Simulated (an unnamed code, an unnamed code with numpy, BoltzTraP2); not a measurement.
# CdF2: band edges, effective masses and transport, part 2 of 3

How do electrons and holes move in CdF2? Find the band edges, their curvature and the transport coefficients against doping.

unnamed code; DFT LDA, scalar-relativistic, plane waves, PAW.

So far, gap on the ground-state mesh (eV): step 2 (a first look on a coarse mesh) 2.83; step 3 (relaxation) 2.99; step 5 (bands over the whole zone) 2.99; step 8 (effective masses) 2.99.

**9. Boltzmann transport at constant relaxation time**

Boltzmann transport with one relaxation time: doping only moves the chemical potential, and τ drops out of the Seebeck and Hall coefficients.

This step: DFT LDA, scalar-relativistic, plane waves, PAW (unnamed code with numpy post-processing).

Numbers from this step:

- hole density-of-states mass at 300 K: 11.1 m_e, all valleys
- electron density-of-states mass at 300 K: 0.372 m_e, all valleys; rough where light
- gap used: 2.992 eV

Rigid bands, constant relaxation time; rows that the mesh does not resolve are left out; x, y and z agree. Transport, by row, the first 40 of 47 rows:

```
T (K)  doping (cm^-3, + holes)  mu - E_VBM (eV)  S x (uV/K)  sigma/tau x (1/(Ω m s))  kappa_e/tau x (W/(m K s))  S² sigma/tau x (W/(m K² s))  R_H, B along z (cm³/C)  Lorenz number (1e-8 V²/K²)  conductivity mass (m_e)  minority/majority carriers  mean S with tau ~ 1/DOS (uV/K)
  300                 -1.00e21            3.836       -12.9                  5.68e19                    4.16e14                       9.48e9                -0.00623                        2.44                    0.496                    3.40e-65                            -4.7
  300                 -3.00e20              3.4       -26.4                  1.97e19                    1.42e14                      1.37e10                 -0.0208                         2.4                     0.43                    2.40e-57                           -12.9
  300                 -1.00e20            3.194       -52.4                  7.04e18                    4.89e13                      1.93e10                 -0.0623                        2.31                      0.4                    2.10e-53                             -29
  300                 -3.00e19            3.079      -106.8                  2.18e18                    1.40e13                      2.49e10                  -0.208                        2.13                    0.387                    5.90e-51                           -71.6
  300                 -1.00e19            3.022      -179.7                  7.39e17                    4.38e12                      2.39e10                  -0.624                        1.98                    0.381                    1.60e-49                          -139.3
  300                 -3.00e18            2.981      -274.5                  2.24e17                    1.26e12                      1.68e10                   -2.07                        1.89                    0.378                    2.60e-48                          -229.1
  300                 -1.00e18            2.949      -366.5                  7.47e16                    4.16e11                      1.00e10                   -6.21                        1.85                    0.377                    2.70e-47                          -318.9
  300                 -1.00e17            2.888      -563.8                  7.48e15                    4.13e10                       2.38e9                   -62.1                        1.84                    0.377                    2.80e-45                            -515
  300                  1.00e17           0.2363       999.5                  9.15e14                     4.59e9                       9.14e8                    53.9                        1.67                     3.08                    2.80e-45                           944.4
  300                  1.00e18           0.1768       801.1                  9.15e15                    4.59e10                       5.87e9                    5.39                        1.67                     3.08                    2.80e-47                             746
  300                  3.00e18           0.1484       706.5                  2.74e16                    1.38e11                      1.37e10                     1.8                        1.67                     3.08                    3.20e-48                           651.3
  300                  1.00e19           0.1172       602.8                  9.15e16                    4.59e11                      3.32e10                   0.539                        1.67                     3.08                    2.80e-49                           547.7
  300                  3.00e19           0.0886       508.3                  2.74e17                    1.38e12                      7.09e10                   0.179                        1.67                     3.08                    3.10e-50                           453.3
  300                  1.00e20           0.0568       405.2                  9.12e17                    4.59e12                      1.50e11                  0.0538                        1.68                     3.09                    2.80e-51                           350.5
  300                  3.00e20           0.0266       312.2                  2.72e18                    1.38e13                      2.65e11                  0.0179                        1.68                      3.1                    2.90e-52                           258.5
  300                  1.00e21          -0.0106       214.1                  8.91e18                    4.57e13                      4.08e11                 0.00535                        1.71                     3.16                    2.00e-53                           163.3
  600                 -1.00e21            3.832       -25.3                  5.67e19                    8.20e14                      3.63e10                -0.00623                        2.41                    0.497                    1.90e-32                           -10.2
  600                 -3.00e20            3.394       -52.1                  1.95e19                    2.72e14                      5.31e10                 -0.0208                        2.32                    0.433                    3.00e-28                             -29
  600                 -1.00e20            3.183         -99                  6.94e18                    8.93e13                      6.80e10                 -0.0624                        2.14                    0.406                    5.40e-26                           -63.1
  600                 -3.00e19            3.055      -177.1                  2.15e18                    2.53e13                      6.73e10                  -0.208                        1.97                    0.394                    2.10e-24                          -131.4
  600                 -1.00e19            2.977      -262.7                  7.22e17                    8.19e12                      4.99e10                  -0.624                        1.89                     0.39                    2.90e-23                          -213.7
  600                 -3.00e18            2.908      -363.1                  2.18e17                    2.43e12                      2.87e10                   -2.08                        1.86                    0.388                    3.70e-22                          -312.5
  600                 -1.00e18            2.849      -456.8                  7.26e16                    8.05e11                      1.52e10                   -6.24                        1.85                    0.388                    3.50e-21                          -405.7
  600                 -1.00e17            2.728      -654.7                  7.27e15                    8.03e10                       3.12e9                   -62.4                        1.84                    0.388                    3.50e-19                          -603.4
  600                  1.00e17           0.5317        1076                  7.42e14                     5.72e9                       8.59e8                    60.9                        1.28                      3.8                    3.50e-19                            1031
  600                  1.00e18           0.4127       877.7                  7.42e15                    5.72e10                       5.72e9                    6.09                        1.28                      3.8                    3.50e-21                           832.3
  600                  3.00e18           0.3559         783                  2.23e16                    1.72e11                      1.36e10                    2.03                        1.28                      3.8                    3.90e-22                           737.6
  600                  1.00e19           0.2936       679.3                  7.42e16                    5.72e11                      3.42e10                   0.609                        1.28                      3.8                    3.50e-23                           633.9
  600                  3.00e19           0.2367       584.7                  2.22e17                    1.71e12                      7.60e10                   0.203                        1.29                      3.8                    3.90e-24                           539.3
  600                  1.00e20            0.174       481.1                  7.40e17                    5.71e12                      1.71e11                   0.061                        1.29                     3.81                    3.50e-25                           435.8
  600                  3.00e20           0.1161       386.8                  2.21e18                    1.71e13                      3.30e11                  0.0204                        1.29                     3.83                    3.80e-26                             342
  600                  1.00e21             0.05       284.3                  7.23e18                    5.67e13                      5.84e11                 0.00618                        1.31                      3.9                    3.20e-27                           240.9
  900                 -3.00e20            3.384       -76.6                  1.93e19                    3.87e14                      1.13e11                 -0.0208                        2.22                    0.437                    2.10e-18                           -45.1
  900                 -1.00e20            3.164        -137                  6.83e18                    1.25e14                      1.28e11                 -0.0625                        2.04                    0.413                    1.10e-16                           -94.3
  900                 -3.00e19            3.015      -224.8                  2.10e18                    3.61e13                      1.06e11                  -0.208                        1.91                    0.402                    2.50e-15                          -174.9
  900                 -1.00e19            2.913      -314.3                  7.06e17                    1.18e13                      6.97e10                  -0.625                        1.86                    0.399                    2.80e-14                          -262.1
  900                 -3.00e18            2.814      -416.2                  2.12e17                    3.53e12                      3.68e10                   -2.08                        1.84                    0.398                    3.30e-13                          -363.1
  900                 -1.00e18            2.727      -510.3                  7.09e16                    1.17e12                      1.85e10                   -6.25                        1.84                    0.398                    3.10e-12                            -457
  900                 -1.00e17            2.548      -708.5                  7.09e15                    1.17e11                       3.56e9                   -62.5                        1.84                    0.398                    3.10e-10                            -655
  900                  1.00e17           0.8494        1118                  5.96e14                     6.40e9                       7.45e8                    72.8                        1.19                     4.73                    3.10e-10                               -
```

Mean of the diagonal. Seebeck coefficient against p-type doping:

```csv
p-type doping (cm^-3),300 K (μV/K),600 K (μV/K),900 K (μV/K)
1.0e17,1000,1076,1118
1.0e18,801,878,919
3.0e18,706,783,825
1.0e19,603,679,721
3.0e19,508,585,626
1.0e20,405,481,522
3.0e20,312,387,428
1.0e21,214,284,325
```

The density of states has structure finer than the step of the table below, so its rows give means over 0.2 eV, whole bins alone (the curve runs from -1.5 to 4.48 eV). Peaks (eV: height): -0.44: 15.2.

Table of density of states by energy, zero at the valence-band maximum; means over each step:

```csv
energy (eV),density of states (states/eV/cell)
-1.4,2.21
-1.2,1.63
-1.0,1.23
-0.8,1.54
-0.6,4.52
-0.4,10.8
-0.2,5.27
0.0,1.09
0.2,0
0.4,0
0.6,0
0.8,0
1.0,0
1.2,0
1.4,0
1.6,0
1.8,0
2.0,0
2.2,0
2.4,0
2.6,0
2.8,0
3.0,0.00675
3.2,0.0287
3.4,0.0430
3.6,0.0587
3.8,0.0738
4.0,0.0878
4.2,0.104
```

Settings: bands on 18×18×18 points, 1247 star functions (5 a point), sums on 108×108×108; no shift of the gap.

The thermal density-of-states mass of electrons, 0.37 mₑ, agrees with 0.37 mₑ from the curvature and the valley count.

**10. The same bands in BoltzTraP2**

A public code on the same bands checks the own sums.

This step: DFT LDA, scalar-relativistic, plane waves, PAW; rigid bands, constant relaxation time (BoltzTraP2 26.3.1).

On the command line:

```console
$ btp2 -vv -n 2 interpolate -m 5 -e -0.2 -E 0.2 boltztrap.boltztrap
$ btp2 -vv -n 2 integrate interpolation.bt2 200:900:200
```

Run time: 5.8 s. Hardware: 2 threads of Arm Neoverse V2, shared host; peak memory 0.53 GiB; 6.5 s of CPU time.

(Part 2 of 3 ends here.)

[Launcher and loader lines and one remark on files are left out of these logs.]

[Logs are printed without paths, hosts, clocks, repeated set-up lines and the standing remarks that a program may print on its own settings, such as how far it seeks lower states.]

[Hosts, paths, dates, database ids (printed as entryN), source tags and the programs' standing remarks are cut or masked in the printed files.]
